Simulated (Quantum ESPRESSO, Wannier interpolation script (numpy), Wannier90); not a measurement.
# Ni: cost and accuracy of the Hall conductivities, part 2 of 2

Cheaper and tighter settings are run for Ni. Which results move, and what do they cost?

Quantum ESPRESSO and Wannier90; PBE, plane waves, spinors with spin–orbit coupling; Wannier interpolation.

So far. Step 12 (Interpolation on dense meshes): On the meshes from coarse to fine the spin Hall component z:xy at 300 K reads 1271, 1311 and 1291 (hbar/e) S/cm. The last step changes it by about 2 %, so at the Fermi energy the sum has settled for this model.

### Step 13. Trends

```
                                   run  Hall conductivity along the spin axis (S/cm)  spin Hall conductivity ((hbar/e) S/cm)  miss along the path near the Fermi energy, r.m.s. (eV)
   1006.8 eV, SCF 8×8×8, Wannier 5×5×5                                          2158                                    1246                                                  0.0318
1129.3 eV, SCF 10×10×10, Wannier 7×7×7                                          2234                                    1274                                                  0.0176
1333.4 eV, SCF 13×13×13, Wannier 8×8×8                                          2187                                    1291                                                  0.0079
```

The runs together. The anomalous Hall conductivity by shift of the Fermi energy, zero at the neutral filling:

```
shift of the Fermi energy (eV)  1006.8 eV, SCF 8×8×8, Wannier 5×5×5 (S/cm)  1129.3 eV, SCF 10×10×10, Wannier 7×7×7 (S/cm)  1333.4 eV, SCF 13×13×13, Wannier 8×8×8 (S/cm)
                         -1.50                                       -1445                                          -1424                                          -1195
                         -1.35                                        -566                                           -528                                           -473
                         -1.20                                        -732                                           -747                                           -473
                         -1.05                                       -1523                                          -1443                                          -1035
                         -0.95                                       -1873                                          -2052                                          -1326
                         -0.80                                       -3027                                          -2651                                          -2588
                         -0.65                                       -2184                                          -1575                                          -2852
                         -0.50                                        -613                                           -453                                           -815
                         -0.35                                        -282                                          -81.3                                           -192
                         -0.20                                         160                                            528                                            394
                         -0.05                                        1558                                           2123                                           1948
                          0.00                                        2158                                           2234                                           2187
                          0.05                                        2172                                           1911                                           1911
                          0.20                                        1372                                           1244                                           1271
                          0.35                                         708                                            632                                            609
                          0.50                                         300                                            279                                            269
                          0.65                                         196                                            188                                            179
                          0.80                                         141                                            138                                            129
                          0.95                                         107                                            106                                           98.3
                          1.05                                          91                                           90.7                                           83.5
                          1.20                                        73.1                                           73.1                                           66.8
                          1.35                                        60.1                                           60.1                                           54.2
                          1.50                                        50.4                                           50.4                                             45
```

### Step 14. Results

| Quantity | Value |
| --- | --- |
| Hall conductivity along the spin axis, 1006.8 eV, SCF 8×8×8, Wannier 5×5×5 | 2158 S/cm |
| Hall conductivity along the spin axis, 1129.3 eV, SCF 10×10×10, Wannier 7×7×7 | 2234 S/cm |
| Hall conductivity along the spin axis, 1333.4 eV, SCF 13×13×13, Wannier 8×8×8 | 2187 S/cm |

What this shows: From the first to the last of the runs compared the Hall conductivity along the spin axis goes from 2158 to 2187 S/cm; the last two runs differ by about 47, less than the last mesh step of their own sums (133), so at the Fermi energy no effect of these settings is shown. The spin Hall value goes 1246 → 1274 → 1291. The net moment goes 0.70 → 0.72 → 0.63 μB, and the miss along the path 32 → 18 → 7.9 meV. Only the intrinsic part is computed; wherever there are carriers, scattering adds side-jump and skew parts of either sign. The typed magnetic state was kept.

Computed beside measured (counted along the magnetisation):

```
                                   run  computed (S/cm)  measured  ratio
   1006.8 eV, SCF 8×8×8, Wannier 5×5×5            -2158      -646   3.34
1129.3 eV, SCF 10×10×10, Wannier 7×7×7            -2234      -646   3.46
1333.4 eV, SCF 13×13×13, Wannier 8×8×8            -2187      -646   3.39
```

How well it matches: The last run gives 3.39 of the measured value, a clear miss. The cited paper computes -2203 S/cm itself, close to the value here, so the miss is not peculiar to this run. The direction of the moments in the measurement isn't matched here. Measured values hold side-jump and skew-scattering parts, disorder and temperature, and differ between samples; the intrinsic part is sensitive to where the functional puts states near the Fermi energy.

Measured cost of this study's runs, whether or not they are used above (PBE, spin-orbit, Ni, 1 atom), on shared hosts:

| program | run | k-mesh | cutoff | hardware | runs | wall time |
| --- | --- | --- | --- | --- | --- | --- |
| Quantum ESPRESSO's pw.x | SCF | 8×8×8 to 13×13×13 | 1006.8 eV to 1333.4 eV | 4 MPI ranks of Arm Neoverse V2 | 3 | 9.3 to 44 s each |
| Quantum ESPRESSO's pw.x | states at fixed density | 5×5×5 to 8×8×8 | 1006.8 eV to 1333.4 eV | 4 MPI ranks of Arm Neoverse V2 | 3 | 18 s to 2 min each |
| Quantum ESPRESSO's pw2wannier90.x | – | 8×8×8 to 13×13×13 | 1006.8 eV to 1333.4 eV | 4 MPI ranks of Arm Neoverse V2 | 3 | 18 s to 1.7 min each |
| Wannier interpolation script | sums over meshes up to 155×155×155 | 5×5×5 | 1006.8 eV | 4 threads of Arm Neoverse V2 | 1 | 68 s |
| Wannier interpolation script | sums over meshes up to 154×154×154 | 7×7×7 | 1129.3 eV | 4 threads of Arm Neoverse V2 | 1 | 76 s |
| Wannier interpolation script | sums over meshes up to 152×152×152 | 8×8×8 | 1333.4 eV | 4 threads of Arm Neoverse V2 | 1 | 82 s |

Each time is that of one step. Some steps read the files of earlier runs, which need not all be listed here.

[Logs and program files are shortened in this print: banners, set-up blocks, solver, clock and traceback lines can be left out without a mark of their own.]

[Logs are printed without paths, hosts, clocks, repeated set-up lines and the standing remarks that a program may print on its own settings, such as how far it seeks lower states.]

[Hosts, paths, dates, database ids (printed as entryN), source tags and the programs' standing remarks are cut or masked in the printed files.]

[Where a cell is said to come from a database of computed structures, the database is the Materials Project.]

[Lattice constants of own cells that a recipe calls measured were typed without a cited source.]

[This study's Quantum ESPRESSO runs used version 7.5.]
